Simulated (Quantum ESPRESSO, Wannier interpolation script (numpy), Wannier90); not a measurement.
# Strain and the Hall conductivities of VRu, part 2 of 2

How sensitive is the Hall response of VRu to the lattice?

Quantum ESPRESSO and Wannier90; PBE, plane waves, spinors with spin–orbit coupling; Wannier interpolation.

So far. Step 7 (The state with spin–orbit coupling, Quantum ESPRESSO): The largest moment ends at 0.35 μB, far under the largest typed one.

## Step 8: Wannier90

Level of this step: PBE plane-wave DFT on spinors with spin-orbit coupling, PseudoDojo norm-conserving fully relativistic potentials; Wannier functions (Wannier90).

Wannier90 is run for this member, with no localisation steps.

Contents of w.win:

```
num_wann = 36
num_bands = 74
exclude_bands = 1-16
dis_win_max = 67.51
dis_froz_max = 24.13
dis_num_iter = 40
dis_conv_tol = 1e-7
dis_mix_ratio = 0.8
num_iter = 0
conv_tol = 1e-6
conv_window = 4
num_print_cycles = 50
guiding_centres = true
spinors = true
spn_formatted = true
write_u_matrices = true
begin projections
f=0.500000,0.500000,0.500000:s;p;d
f=0.000000,0.000000,0.000000:s;p;d
end projections
begin unit_cell_cart
ang
 3.05165597 0.00000000 0.00000000
 0.00000000 3.05165597 0.00000000
 0.00000000 0.00000000 2.87040000
end unit_cell_cart
begin atoms_frac
V 0.50000000 0.50000000 0.50000000
Ru 0.00000000 0.00000000 0.00000000
end atoms_frac
mp_grid = 5 5 5
begin kpoints
 0.0000000000 0.0000000000 0.0000000000
 0.0000000000 0.0000000000 0.2000000000
 0.0000000000 0.0000000000 0.4000000000
 ... (the rest of the uniform mesh)
end kpoints
```

On the command line:

```bash
OMP_NUM_THREADS=1 mpirun -n 4 wannier90.x w > wannier90.out
```

What it wrote:

```text
[excerpt: banners, tables of k-points and intermediate centres left out]
                                    SYSTEM
                                    ------
                              Lattice Vectors (Ang)
                    a_1     3.051656   0.000000   0.000000
                    a_2     0.000000   3.051656   0.000000
                    a_3     0.000000   0.000000   2.870400
                   Unit Cell Volume:      26.73090  (Ang^3)
                        Reciprocal-Space Vectors (Ang^-1)
                    b_1     2.058943   0.000000   0.000000
[...]
 All done: wannier90 exiting
```

Wannier90's subspace iteration was stopped at its cap, which is common practice; the check of the interpolation is the first test of the model.

Read from the output:

```
gauge-invariant spread : 26.35 Å²
diagonal spread        : 2.43e-5 Å²
off-diagonal spread    : 19.35 Å²
total spread           : 45.71 Å²
```

## Step 9: Berry-phase sums

The same sums are made on Wannier90's model.

Contents of berry.in:

```
seed = w
model = wannier90
reduce_mesh = true
fermi_energy = 21.13283
temperature = 200
threads = 4
electrons = 13
moments = -0.000 0.000 0.348  -0.000 0.000 -0.026
meshes = 25 25 25  55 55 55  85 85 85
outer_window = 12.91 67.51
frozen_window = 12.91 24.13
l_leaves_out = 2 5  # p shells of the metals
broadening = 0.05
plane = -0.5 -0.5 -0.0  1 0 0  0 1 0
plane_points = 61
node_window = 0.2
node_mesh = 14
```

On the command line:

```bash
python berry.py berry.in
```

What it wrote:

```text
Wannier interpolation of Berry-phase quantities

 bands 74, functions 36, k-points 125 (5 5 5), neighbours 6
 states in the outer window: 68 to 73; frozen: 20 to 24
 subspace: Omega_I = 26.3547 A^2 [...]; least singular value of the projections 1.12e-01; [...]; share on the trial orbitals 0.9901
 total spread 45.7061 A^2
   n      centre (A)                     spread (A^2)
   1    1.5258    1.5258    1.4352     1.8969
   2    1.5258    1.5258    1.4352     1.9173
   3    1.5258    1.5258    1.4352     1.7817
   4    1.5258    1.5258    1.4352     1.8086
   5    1.5258    1.5258    1.4352     1.8536
   6    1.5258    1.5258    1.4352     1.8798
[...]
sums are averaged over 16 operations of the point group (8 with time reversal)
 Fermi level of the model for 13 electrons at 200 K: 21.1462 eV (+13 meV from the typed one)
 model ready after 10 s

 anomalous Hall conductivity at the Fermi level (S/cm)
   mesh            T = 0: yz          zx          xy    |  T: yz          zx          xy       seconds   points summed
   25   25   25          0.0         0.0       -99.6  |         0.0         0.0      -216.7      12.2     15625
   55   55   55          0.0         0.0       194.5  |         0.0         0.0        -7.1      12.4     15750
   85   85   85          0.0         0.0         1.6  |         0.0         0.0       -17.2      37.6     50625
 mesh 25 25 25: spin Hall z:xy x:yz y:zx     255.4     183.1     147.1; orbital    3369.4    3491.6    4199.6; Nernst   0.000   0.000   2.661
 mesh 55 55 55: spin Hall z:xy x:yz y:zx     159.5     112.4     242.4; orbital    3539.8    3484.8    4014.3; Nernst   0.000   0.000   2.013
 mesh 85 85 85: spin Hall z:xy x:yz y:zx     180.6     156.6     175.1; orbital    3507.9    3473.5    4034.7; Nernst   0.000   0.000   1.864
 largest part removed by the averaging on the shifted mesh 25 25 25 (noise of model and mesh): ahc 13, shc 120, ohc 192

 at the Fermi level, T = 200 K: states below 13.000, density of states 3.022 /eV a cell
 anomalous Nernst conductivity yz zx xy (A/(m K)):     0.000     0.000     1.864
 plasma energies xx yy zz (eV):    5.452    5.452    6.585
 spin moment of the model (muB):    0.000    0.000    0.400
 orbital moment about the atoms (muB):   0.0000   0.0000  -0.0101
 spin Hall conductivity ((hbar/e) S/cm); rows current, columns field
   x         0.0        0.0        0.0
             0.0        0.0      156.6
             0.0     -175.1        0.0
   y         0.0        0.0     -156.6
             0.0        0.0        0.0
           175.1        0.0        0.0
   z         0.0      180.6        0.0
          -180.6        0.0        0.0
             0.0        0.0        0.0
 orbital (atom-centred) Hall conductivity ((hbar/e) S/cm); rows current, columns field
   x         0.0        0.0        0.0
             0.0        0.0     3473.5
             0.0    -4034.7        0.0
   y         0.0        0.0    -3473.5
             0.0        0.0        0.0
          4034.7        0.0        0.0
   z         0.0     3507.9        0.0
         -3507.9        0.0        0.0
             0.0        0.0        0.0
[...]
curvature map on 61 x 61 points: largest |Omega| x y z (A^2)        0.0        0.0       43.9

 touching points of neighbouring bands within 0.2 eV: 40 found (12 s; the search isn't exhaustive)
    k (fractional)              lower band  E-EF (eV)  Chern number
  -0.4947   0.4405   0.5000       13       0.144 line or unresolved
   0.4405  -0.4947  -0.5000       13       0.144 line or unresolved
  -0.4880  -0.4857   0.0000       10      -0.114 line or unresolved
   0.0000  -0.1346  -0.2841       15       0.030 line or unresolved
  -0.1346   0.0000  -0.2841       15       0.030 line or unresolved
  -0.4997  -0.4997  -0.1962       14       0.032 line or unresolved
  -0.1883  -0.0441   0.3009       14       0.093 line or unresolved
  -0.0441  -0.1883   0.3009       14       0.093 line or unresolved
  -0.3993  -0.4895   0.0000       12      -0.160 line or unresolved
  -0.4895  -0.3993   0.0000       12      -0.160 line or unresolved
  -0.4402   0.4998  -0.4809       13       0.144 line or unresolved
   0.4998  -0.4402  -0.4809       13       0.144 line or unresolved
   0.1346   0.0000   0.2841       15       0.030 line or unresolved
   0.0000   0.1346   0.2841       15       0.030 line or unresolved
  -0.4532  -0.4696  -0.5000       13       0.144 line or unresolved
   0.0000  -0.1486   0.3564       16       0.068 line or unresolved
  -0.1486   0.0000   0.3564       16       0.068 line or unresolved
   0.1346   0.0000  -0.2841       15       0.030 line or unresolved
   0.0000   0.1346  -0.2841       15       0.030 line or unresolved
   0.2954  -0.0713  -0.2049       14       0.193 line or unresolved
  -0.0713   0.2954  -0.2049       14       0.193 line or unresolved
   0.0441   0.1883   0.3009       14       0.093 line or unresolved
   0.1883   0.0441   0.3009       14       0.093 line or unresolved
  -0.2001   0.2321   0.0000       14       0.003 line or unresolved
   0.2321  -0.2001   0.0000       14       0.003 line or unresolved
   0.3079  -0.2729   0.0000       14      -0.149 line or unresolved
  -0.2729   0.3079   0.0000       14      -0.149 line or unresolved
  -0.3434   0.2621   0.0000       14      -0.187 line or unresolved
   0.2621  -0.3434   0.0000       14      -0.187 line or unresolved
   0.2306  -0.1298  -0.5000       15       0.166 line or unresolved
  -0.1298   0.2306  -0.5000       15       0.166 line or unresolved
  -0.0556  -0.0556  -0.2370       14       0.189 line or unresolved
  -0.0441  -0.1883  -0.3009       14       0.093 line or unresolved
  -0.1883  -0.0441  -0.3009       14       0.093 line or unresolved
  -0.0549  -0.0564   0.2374       14       0.186 line or unresolved
   0.2904   0.2843   0.0000       14      -0.138 line or unresolved
   0.2739  -0.2739   0.0680       13      -0.116 line or unresolved
  -0.2739   0.2739   0.0680       13      -0.116 line or unresolved
   0.0989   0.2211  -0.5000       13      -0.134 line or unresolved
   0.2211   0.0989  -0.5000       13      -0.134 line or unresolved

 done after 94 s
```

The job ended after 94 s (4 threads; peak memory 0.6 GiB).

The model could not be held against a path, so its sums are not taken as properties.

Numbers from this step:

```yaml
least_singular_value_of_the_projections: 0.1121
```

## Step 10: Summary of results

```yaml
comparison: none obtained
```

**Reading.** Fewer than two runs gave values that stand (unstrained: the model could not be checked on a path, axial strain -0.040: the model could not be checked on a path and volume strain -0.030: the model could not be checked on a path), so the series gives no comparison.

[Logs and program files are shortened in this print: banners, set-up blocks, solver, clock and traceback lines can be left out without a mark of their own.]

[Logs are printed without paths, hosts, clocks, repeated set-up lines and the standing remarks that a program may print on its own settings, such as how far it seeks lower states.]

[Hosts, paths, dates, database ids (printed as entryN), source tags and the programs' standing remarks are cut or masked in the printed files.]

[Where a cell is said to come from a database of computed structures, the database is the Materials Project.]

[Lattice constants of own cells that a recipe calls measured were typed without a cited source.]

[This study's Quantum ESPRESSO runs used version 7.5.]
